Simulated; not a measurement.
# Ge3N4 (I-43d): the dielectric response by several routes

Wanted: ε∞ of Ge3N4 (I-43d) from perturbation theory, a sum over states and the RPA step of G0W0, with cost.

Method: linear response on PBEsol, plane waves, PAW.

### 1. Set-up

Symmetry: I-43d, No. 220, cubic system. Conventional cell: a = 6.865 Å, b = 6.865 Å, c = 6.865 Å, α = 90.00°, β = 90.00°, γ = 90.00°. Nearest to Ge lie 4 N at 1.86 Å. Nearest to N lie 3 Ge at 1.86 Å. Farther neighbours and most contacts between anions are not listed.

Coordinates:

```
Ge N
1.0
    -3.43260    3.43260    3.43260
     3.43260   -3.43260    3.43260
     3.43260    3.43260   -3.43260
Ge N
6 8
Cartesian
  2.5744 3.4326 -1.7163
  -1.7163 2.5744 3.4326
  0.8582 3.4326 1.7163
  1.7163 0.8582 3.4326
  3.4326 -1.7163 2.5744
  3.4326 1.7163 0.8581
  1.9058 1.9058 1.9058
  0.1895 -0.1895 3.2431
  1.5268 4.9594 -1.5268
  3.2431 0.1895 -0.1895
  -1.5268 1.5268 4.9594
  0.1895 0.1895 0.1895
  4.9594 -1.5268 1.5268
  -0.1895 3.2431 0.1895
```

The cell and positions come from the Crystallography Open Database and are kept as given unless a step says otherwise. This is not the form that Ge3N4 usually takes at ambient conditions. The default PAW set here is soft_2. Its files were made with PBE.

### 2. Response to a homogeneous field

The response to a uniform field gives ε∞, a yardstick for the screening that GW builds on its mesh.

This step: dielectric response by perturbation theory, PBEsol, plane waves, PAW.

The input, input.yaml:

```yaml
crystal:
  lattice:
    - [-3.4326, 3.4326, 3.4326]
    - [3.4326, -3.4326, 3.4326]
    - [3.4326, 3.4326, -3.4326]
  atoms:
    - { symbol: Ge, position: [0.25, 0.125, 0.875] }
    - { symbol: Ge, position: [0.875, 0.25, 0.125] }
    - { symbol: Ge, position: [0.75, 0.375, 0.625] }
    - { symbol: Ge, position: [0.625, 0.75, 0.375] }
    - { symbol: Ge, position: [0.125, 0.875, 0.25] }
    - { symbol: Ge, position: [0.375, 0.625, 0.75] }
    - { symbol: "N", position: [0.5552, 0.5552, 0.5552] }
    - { symbol: "N", position: [0.4448, 0.5, 0.0] }
    - { symbol: "N", position: [0.5, 0.0, 0.9448] }
    - { symbol: "N", position: [0.0, 0.4448, 0.5] }
    - { symbol: "N", position: [0.9448, 0.5, 0.0] }
    - { symbol: "N", position: [0.0552, 0.0552, 0.0552] }
    - { symbol: "N", position: [0.0, 0.9448, 0.5] }
    - { symbol: "N", position: [0.5, 0.0, 0.4448] }
kpoints:
  mp_grid: { grid: [4, 4, 4] }
hamiltonian:
  xc: pbesol
scf:
  occupations: { method: fixed }
dielectric: {}
```

Run with:

```
dft run input.yaml --threads 3 --pin off --max-ram 92160MiB --backend cuda --events-out ev --progress --plain --runs-dir out --devices 1 --max-vram 13GiB
```

Numbers of over 12 decimals in the logs are rounded to 6 here.

Output:

```text
GPUs: using 1 of 1 available (devices: 1).
Engine: dft, x86_64-unknown-linux-gnu
Pseudopotentials: kind: paw
Pseudopotential: Ge, paw, valence charge 14, recommended cutoff 420 eV (normal), Ge.paw
Pseudopotential: N, paw, valence charge 5, recommended cutoff 420 eV (normal), N.paw
Functional definition: PBEsol
  exchange = pbesol_x
  correlation = pbesol_c
device memory: the entry about to start is reckoned to put 3.9 GiB on a device that reports 50.1 GiB free (of which the cap on the GPU budget leaves the run 13.0 GiB)
GPU FFT provider: cuFFT
GPU libraries: cuBLAS 13.8.2, cuFFT 12.4.0, cuSOLVER 12.3.4
Crystal: 14 atoms, lattice volume = 161.782 Å³
Basis set: ecut = 420 eV, 3103 PW (Γ), exchange–correlation on 80×80×80 points (8 copies of the dense FFT grid, shifted against one another)
Bands: 76, of which v1, the nominal top of the filled ones, is band 62 counted from 1 (61 counted from 0)
Symmetry: 24 space group operations
k-points: 18 of 64 (irreducible under 4 space group operations, time reversal used)
Non-local potential: Ge, projectors of the file, l = 0: 2, l = 1: 2, l = 2: 3, l = 3: 1
Non-local potential: N, projectors of the file, l = 0: 2, l = 1: 2, l = 2: 1
PAW form: soft (Blöchl's): semilocal exchange-correlation on the pseudo side does not see the compensation charge
PAW frozen core: Ge, regenerated for the run's functional, and the local potential with it (the file was generated under x = pbe(κ = 0.804, μ = 0.219515), c = pbe(β = 0.066725))
PAW frozen core: N, regenerated for the run's functional, and the local potential with it (the file was generated under x = pbe(κ = 0.804, μ = 0.219515), c = pbe(β = 0.066725))
PAW one-centre angular grid: Ge, 590 points (default); XC on 64 Gauss nodes
PAW one-centre angular grid: N, 110 points (default); XC on 64 Gauss nodes
Initial density: superposition of atomic densities (neutral atoms: chi_scale 0, normalization atom), corrected by the library's trained network
Initial wavefunctions: pseudopotential atomic-orbital guess
GPU buffer pool allocated for 64000 grid points (all kernels)
GPU transforms: local potential and band sums: pruned to the plane-wave sphere, on 40×40×40
Functional: x = pbesol(κ = 0.804, μ = 0.123457), c = pbesol(β = 0.046)
SCF iter   1: F=—  HF=-28550.266102 eV  |F-HF|=—  |Δ(HF+E_count)|=         —  Δρ=1.10e-2  dr2=1.89e-1  ethr=1.77e-3  ⟨swp⟩=5.0  Hψ=4512  notcnv=0  defer=203
preconditioner: auto → Resta (q_TF=auto, 2.610 Å⁻¹)  ε∞=3.4  [insulator: Δε(μ)=1.527 eV  Ē_g=21.136 eV  n_scr=54 (ndim 8)  ℏωp=32.5 eV  f_vac=0.001  ε∞_Penn≈3.4]
SCF iter   2: F=—  HF=-28550.205582 eV  |F-HF|=—  |Δ(HF+E_count)|=   6.05e-2  Δρ=1.54e-3  dr2=3.32e-3  ethr=1.53e-4  ⟨swp⟩=2.0  Hψ=2024  notcnv=0  defer=208
SCF iter   3: F=—  HF=-28550.205115 eV  |F-HF|=—  |Δ(HF+E_count)|=   4.67e-4  Δρ=7.81e-4  dr2=8.08e-4  ethr=2.68e-6  ⟨swp⟩=2.0  Hψ=2379  notcnv=0  defer=208
SCF iter   4: F=—  HF=-28550.205312 eV  |F-HF|=—  |Δ(HF+E_count)|=   1.98e-4  Δρ=3.14e-4  dr2=1.40e-4  ethr=6.52e-7  ⟨swp⟩=2.6  Hψ=2381  notcnv=0  defer=166
SCF iter   5: F=—  HF=-28550.205005 eV  |F-HF|=—  |Δ(HF+E_count)|=   3.07e-4  Δρ=5.56e-5  dr2=4.35e-6  ethr=1.13e-7  ⟨swp⟩=3.0  Hψ=2449  notcnv=0  defer=149
SCF iter   6: F=—  HF=-28550.205081 eV  |F-HF|=—  |Δ(HF+E_count)|=   7.57e-5  Δρ=9.58e-6  dr2=1.07e-7  ethr=3.50e-9  ⟨swp⟩=3.0  Hψ=2335  notcnv=0  defer=149
SCF iter   7: F=—  HF=-28550.205081 eV  |F-HF|=—  |Δ(HF+E_count)|=   2.44e-8  Δρ=1.36e-6  dr2=2.05e-9  ethr=8.63e-11  ⟨swp⟩=2.0  Hψ=2335  notcnv=0  defer=149
SCF iter   8: F=-28550.205081 eV  HF=-28550.205081 eV  |F-HF|=5.09e-11  |Δ(HF+E_count)|=   4.01e-9  Δρ=2.02e-7  dr2=6.00e-11  ethr=1.00e-12  ⟨swp⟩=9.2  Hψ=5079  notcnv=0
SCF 1 converged in 8 iterations: F = -28550.205081 eV  dr2 = 6.00e-11
  greatest PAW one-centre occupation: 0.999 electrons in one spin orbital (limit 2), on the Ge atom at site 4 (counted from 0), in its partial waves of l = 2
the response reads at least the filled bands of the reference SCF and the lowest empty band at each k-point, and that SCF's band table does not vouch for those bands. The notice of the band table in this run's record says why
device memory: the entry about to start is reckoned to put 0.1 GiB (of the 0.1 GiB reckoned in all, the device holds 0.1 GiB already) on a device that reports 45.9 GiB free (of which the cap on the GPU budget leaves the run 12.9 GiB)
device memory: the entry about to start is reckoned to put 2.4 GiB (of the 2.5 GiB reckoned in all, the device holds 0.1 GiB already) on a device that reports 45.8 GiB free (of which the cap on the GPU budget leaves the run 12.9 GiB)
DFPT response loops at Γ: preconditioner auto → Resta (q_TF=auto, 2.610 Å⁻¹)  ε∞=6.1 (no band partly filled); β = 1.00, the filter's whole step (`scf.mixing.beta` (0.50) is not read by the response loops at its default; to damp them type it under 1.00, their step now; it binds the ground state too); Broyden in place of MSR1
── the response to a field inside a basis, on 8×8×8 k-points: an SCF that follows is theirs, and a resumed run solves both again ──
device memory: the entry about to start is reckoned to put 0.6 GiB on a device that reports 44.7 GiB free (of which the cap on the GPU budget leaves the run 12.9 GiB)
GPU FFT provider: cuFFT
GPU libraries: cuBLAS 13.8.2, cuFFT 12.4.0, cuSOLVER 12.3.4
Bands: 63, of which v1, the nominal top of the filled ones, is band 62 counted from 1 (61 counted from 0)
k-points: 26 of 512 (time reversal used)
Initial density: handed on by an earlier stage of this run
Initial wavefunctions: pseudopotential atomic-orbital guess (no wavefunctions were taken with the density)
GPU buffer pool allocated for 64000 grid points (all kernels)
GPU transforms: band sums: pruned to the plane-wave sphere, on 40×40×40
Eigensolver: Dense (26 Hₖ)
SCF iter   1: F=—  HF=-28549.051428 eV  |F-HF|=—  |Δ(HF+E_count)|=         —  Δρ=9.36e-4  dr2=4.73e-4  ethr=1.00e-1
preconditioner: auto → Resta (q_TF=auto, 2.610 Å⁻¹)  ε∞=3.9  [insulator: Δε(μ)=1.829 eV  Ē_g=18.977 eV  n_scr=54 (ndim 8)  ℏωp=32.5 eV  f_vac=0.001  ε∞_Penn≈3.9]
SCF iter   2: F=—  HF=-28549.051111 eV  |F-HF|=—  |Δ(HF+E_count)|=   3.16e-4  Δρ=4.70e-4  dr2=8.90e-5  ethr=3.82e-7
SCF iter   3: F=—  HF=-28549.051148 eV  |F-HF|=—  |Δ(HF+E_count)|=   3.68e-5  Δρ=2.18e-4  dr2=2.16e-5  ethr=7.18e-8
SCF iter   4: F=—  HF=-28549.051157 eV  |F-HF|=—  |Δ(HF+E_count)|=   8.90e-6  Δρ=1.95e-5  dr2=5.87e-7  ethr=1.74e-8
SCF iter   5: F=—  HF=-28549.051157 eV  |F-HF|=—  |Δ(HF+E_count)|=   1.96e-7  Δρ=7.42e-6  dr2=1.13e-7  ethr=4.73e-10
SCF iter   6: F=-28549.051157 eV  HF=-28549.051157 eV  |F-HF|=8.22e-10  |Δ(HF+E_count)|=   1.71e-8  Δρ=1.30e-6  dr2=1.50e-9  ethr=9.15e-11
SCF 1 converged in 6 iterations: F = -28549.051157 eV  dr2 = 1.50e-9
device memory: the entry about to start is reckoned to put 0.1 GiB (of the 0.2 GiB reckoned in all, the device holds 0.2 GiB already) on a device that reports 42.7 GiB free (of which the cap on the GPU budget leaves the run 12.8 GiB)
device memory: the entry about to start is reckoned to put 3.0 GiB on a device that reports 42.7 GiB free (of which the cap on the GPU budget leaves the run 12.7 GiB)
DFPT response loops at Γ: preconditioner auto → Resta (q_TF=auto, 2.610 Å⁻¹)  ε∞=5.7 (no band partly filled); β = 1.00, the filter's whole step (`scf.mixing.beta` (0.50) is not read by the response loops at its default; to damp them type it under 1.00, their step now; it binds the ground state too); Broyden in place of MSR1
SCF converged after 8 iterations
Free energy (F): -28550.205081 eV
Harris-Foulkes:  -28550.205081 eV  (|F-HF|=5.09e-11)
Internal energy: -28550.205081 eV  (E = F + TS)
E sigma→0 (E₀):  -28550.205081 eV
Fermi energy:    9.875896 eV
--- Per-component energies (eV) ---
  E_band       = -683.916980
  E_kinetic    = 1716.431180
  E_local      = -15101.966840  (includes V_loc(G=0)·N_el)
  E_nonlocal   = 2916.680704
  E_hartree    = 6428.636133
  E_xc         = -920.858359
  E_vxc        = -991.171193  (∫ρ·V_xc dr)
  E_paw        = -12883.924255  (= ΣΔE_a)
  E_vpaw       = -2081.165013  (= ΣTr[D̂ρ^β])
  E_aug_tail   = 0.001756  (compensation charges beyond the density's cutoff)
  E_ewald      = -10710.937807
  E_core_change = 5.732408  (= ΣΔE_core)
  E_smearing   = -0.000000  (= −TS)
  E_closure    = -0.000000  (closes the sum)
  Σ components = -28550.205081   (vs F -28550.205081, Δ=0.00e0)
--- Band table (eV; the first three rows and the last of 18) ---
  k-point 0: bands = [... 58 lower, 9.8065, 9.8065, 9.8065, 9.8437, 11.4696, 12.8111, 12.8111, 12.8111, ... 10 higher]
  k-point 1: bands = [... 58 lower, 8.9896, 9.4707, 9.8256, 9.8465, 12.6278, 13.0302, 13.1668, 13.5551, ... 10 higher]
  k-point 2: bands = [... 58 lower, 8.8595, 8.8595, 9.8759, 9.8759, 13.5613, 13.5613, 14.2504, 14.2504, ... 10 higher]
  k-point 17: bands = [... 58 lower, 8.3647, 8.3647, 8.7214, 8.7214, 14.8943, 14.8943, 14.8943, 14.8943, ... 10 higher]
--- Dielectric response (ions clamped): 3 representative field directions + reference, inside a basis on a mesh of 512 k-points (Σ response iterations 15) ---
  ε∞ (high-frequency dielectric tensor):
        5.969697    -0.000000     0.000000
       -0.000000     5.969697     0.000000
        0.000000     0.000000     5.969697
  Born effective charges Z* (e; rows j = field, columns β = displacement):
    site 0:
         3.58907   -0.00000    0.00000
         0.00000    3.39879   -0.06883
         0.00000    0.06883    3.39879
    site 1:
         3.39879   -0.00000    0.06883
         0.00000    3.58907    0.00000
        -0.06883    0.00000    3.39879
    site 2:
         3.58907   -0.00000    0.00000
         0.00000    3.39879    0.06883
         0.00000   -0.06883    3.39879
    site 3:
         3.39879   -0.00000   -0.06883
         0.00000    3.58907    0.00000
         0.06883    0.00000    3.39879
    site 4:
         3.39879   -0.06883    0.00000
         0.06883    3.39879    0.00000
         0.00000    0.00000    3.58907
    site 5:
         3.39879    0.06883    0.00000
        -0.06883    3.39879    0.00000
         0.00000    0.00000    3.58907
    site 6:
        -2.59666    0.45935    0.51908
         0.51908   -2.59666    0.45935
         0.45935    0.51908   -2.59666
    site 7:
        -2.59666   -0.51908   -0.45935
        -0.45935   -2.59666    0.51908
        -0.51908    0.45935   -2.59666
    site 8:
        -2.59666    0.45935   -0.51908
         0.51908   -2.59666   -0.45935
        -0.45935   -0.51908   -2.59666
    site 9:
        -2.59666   -0.51908    0.45935
        -0.45935   -2.59666   -0.51908
         0.51908   -0.45935   -2.59666
    site 10:
        -2.59666   -0.45935   -0.51908
        -0.51908   -2.59666    0.45935
        -0.45935    0.51908   -2.59666
    site 11:
        -2.59666    0.51908    0.45935
         0.45935   -2.59666    0.51908
         0.51908    0.45935   -2.59666
    site 12:
        -2.59666   -0.45935    0.51908
        -0.51908   -2.59666   -0.45935
         0.45935   -0.51908   -2.59666
    site 13:
        -2.59666    0.51908   -0.45935
         0.45935   -2.59666   -0.51908
        -0.51908   -0.45935   -2.59666
  Z* charge neutrality: 2.261e-2 e pre-enforcement
  solved inside a basis spanned on kpoints, on 8×8×8 k-points, taken by the longest dipole's decay: ε∞ is read to err by 4.2e-2, Z* by 9.2e-2 e (field_mesh: kpoints solves on kpoints); Z* is corrected for what the basis lacks
```

The job ended after 48 s (1 × NVIDIA H100 80GB HBM3 (shared by 6 runs) with 3 threads of AMD EPYC 7R13 (Zen 3), shared host; peak memory 2.3 GiB; 87 s of CPU time).

In the SCF lines HF is the Harris–Foulkes energy and dr2 the Hartree energy of the density residual, in eV; the loop may stop once dr2 is under the threshold and the program's other checks hold. Hψ counts applications of the Hamiltonian.

This step gave:

```yaml
stated_error_of_eps_infinity: 0.042
```

One over ε∞ averages 0.17, under the quarter of exact exchange in PBE0, which by this rule of thumb may open the gap too far.

High-frequency dielectric tensor:

```
5.97 0.00 0.00
0.00 5.97 0.00
0.00 0.00 5.97
```

Born effective charge (e), principal values of the symmetric part by kind of site:

```
atom  atoms with these values    low  middle   high   mean
 Ge1                        6   3.40    3.40   3.59   3.46
  N7                        8  -3.09   -3.09  -1.62  -2.60
```

In full for N7:

```
-2.60  0.46  0.52
 0.52 -2.60  0.46
 0.46  0.52 -2.60
```

### 3. Independent-particle spectrum

The independent-particle spectrum shows where the oscillator strength lies, before excitons and local fields.

This step: independent-particle optics on PBEsol, plane waves, PAW.

Edit input.yaml of step 2 so:

```diff
@@ -21,3 +21,3 @@
 kpoints:
-  mp_grid: { grid: [4, 4, 4] }
+  mp_grid: { grid: [6, 6, 6] }
 hamiltonian:
@@ -26,2 +26,4 @@
   occupations: { method: fixed }
-dielectric: {}
+  n_extra_bands: 110
+output:
+  optics: { e_range: [0, 25], de: 0.1, sigma: 0.2 }
```

Output:

```text
[...]
GPUs: using 1 of 1 available (devices: 1).
[...]
GPU FFT provider: cuFFT
GPU libraries: cuBLAS 13.8.2, cuFFT 12.4.0, cuSOLVER 12.3.4
Crystal: 14 atoms, lattice volume = 161.782 Å³
Basis set: ecut = 420 eV, 3103 PW (Γ)
Bands: 172, of which v1, the nominal top of the filled ones, is band 62 counted from 1 (61 counted from 0)
Symmetry: 24 space group operations
[...]
k-points: 16 of 216 (time reversal used)
[...]
GPU buffer pool allocated for 64000 grid points (all kernels)
[...]
SCF iter   1: F=—  HF=-28550.264596 eV  |F-HF|=—  |Δ(HF+E_count)|=         —  Δρ=1.11e-2  dr2=1.90e-1  ethr=1.77e-3  ⟨swp⟩=4.8  Hψ=9376  notcnv=0  defer=1716
[...]
SCF iter   8: F=-28550.206878 eV  HF=-28550.206878 eV  |F-HF|=0.00e0  |Δ(HF+E_count)|=  8.37e-11  Δρ=5.91e-8  dr2=3.34e-12  ethr=1.00e-12  ⟨swp⟩=13.1  Hψ=19435  notcnv=0
SCF 1 converged in 8 iterations: F = -28550.206878 eV  dr2 = 3.34e-12
[...]
Optics k sum: 0 of 16 k-points
Optics k sum: 1 of 16 k-points
[...]
Optics k sum: 16 of 16 k-points
[...]
SCF converged after 8 iterations
Free energy (F): -28550.206878 eV
[...]
Internal energy: -28550.206878 eV  (E = F + TS)
E sigma→0 (E₀):  -28550.206878 eV
Fermi energy:    9.881078 eV
[...]
--- Band table (eV; the first three rows and the last of 16) ---
  k-point 0: bands = [... 58 lower, 9.8064, 9.8064, 9.8064, 9.8436, 11.4696, 12.8111, 12.8111, 12.8111, ... 106 higher]
  k-point 1: bands = [... 58 lower, 9.3468, 9.6517, 9.8169, 9.8262, 12.1273, 12.8228, 12.9778, 13.1609, ... 106 higher]
  k-point 2: bands = [... 58 lower, 8.6277, 9.2691, 9.8426, 9.8656, 13.0740, 13.3777, 13.4229, 14.0435, ... 106 higher]
  k-point 15: bands = [... 58 lower, 8.3646, 8.3646, 8.7213, 8.7213, 14.8943, 14.8943, 14.8943, 14.8943, ... 106 higher]
```

Wall time 41 s (1 × NVIDIA H100 80GB HBM3 (shared by 6 runs) with 3 threads); peak memory 2.4 GiB.

Numbers from this step:

| Item | Value |
| --- | --- |
| ε∞ without local fields (xx, yy, zz) | 6.145, 6.145, 6.145 |
| electrons in the f-sum (xx, yy, zz) | 61.42, 61.42, 61.42 |
| bands in the explicit sum (the static value is completed to all bands) | 172 |

The sum gives ε∞ = 6.15 without local fields.

Independent particles, no local fields, Gaussian width 0.2 eV. The ε₂, xx=yy=zz by photon energy; read off at these points:

```
photon energy (eV)  ε₂, xx=yy=zz
               1.0             0
               2.0         0.727
               3.0          1.01
               4.0          1.39
               5.0          4.43
               6.0          6.61
               6.3          7.91
               7.0          6.84
               8.0          7.07
               9.0          6.51
              10.0          6.64
              11.0          4.56
              12.0          3.48
              13.0          3.17
              14.0          2.91
              15.0          1.76
              16.0          1.39
              17.0          1.28
              18.0         0.813
              19.0         0.587
              20.0         0.536
              21.0         0.400
              22.0         0.359
              23.0         0.398
              24.0         0.288
              25.0         0.292
```

Independent particles, no local fields, Gaussian width 0.2 eV. Table of loss function, xx=yy=zz by photon energy; read off at these points:

```
photon energy (eV)  loss function, xx=yy=zz
               1.0                        0
               2.0                   0.0153
               3.0                   0.0207
               4.0                   0.0233
               5.0                   0.0612
               6.0                   0.0628
               7.0                    0.103
               8.0                    0.119
               9.0                    0.151
              10.0                    0.150
              11.0                    0.206
              12.0                    0.264
              13.0                    0.305
              14.0                    0.278
              15.0                    0.359
              16.0                    0.509
              17.0                    0.535
              18.0                    0.650
              19.0                    0.996
              20.0                     1.51
              21.0                     2.24
              21.7                     2.91
              22.0                     2.71
              23.0                     2.23
              23.5                     2.64
              24.0                     2.15
              25.0                     1.77
```

Independent particles, no local fields, Gaussian width 0.2 eV. Table of ε₁, xx=yy=zz by photon energy:

```
photon energy (eV)  ε₁, xx=yy=zz
               0.0          6.08
               0.5          6.13
               1.0          6.27
               1.5          6.67
               2.0          6.86
               2.5          6.74
               3.0          6.90
               3.5          7.25
               4.0          7.60
               4.5          9.10
               5.0          7.27
               5.5          8.39
               6.0          7.85
               6.5          4.95
               7.0          4.46
               7.5          3.63
               8.0          3.10
               8.5          2.16
               9.0         0.810
               9.5         0.998
              10.0         0.394
              10.5        -0.963
              11.0         -1.18
              11.5         -1.09
              12.0         -1.03
              12.5        -0.857
              13.0        -0.585
              13.5         -1.11
              14.0         -1.41
              14.5         -1.85
              15.0         -1.34
              15.5         -1.26
              16.0        -0.896
              16.5        -0.819
              17.0        -0.870
              17.5        -0.938
              18.0        -0.769
              18.5        -0.614
              19.0        -0.495
              19.5        -0.338
              20.0        -0.262
              20.5        -0.234
              21.0        -0.136
              21.5       -0.0445
              22.0        0.0583
              22.5         0.121
              23.0         0.141
              23.5         0.142
              24.0         0.225
              24.5         0.286
              25.0         0.283
```

(Continued in part 2 of 2.)

[Paths, hosts, dates, memory and timing lines, banners, echoed tables and standing remarks are left out of the program output.]

[Logs are printed without paths, hosts, clocks, repeated set-up lines and the standing remarks that a program may print on its own settings, such as how far it seeks lower states.]

[Runs of the session that timed out or met a known fault of the program may be left out.]

[Cells called generated may have been cut or substituted from an entry of the Crystallography Open Database or the Materials Project.]

[Hosts, paths, dates, database ids (printed as entryN), source tags and the programs' standing remarks are cut or masked in the printed files.]
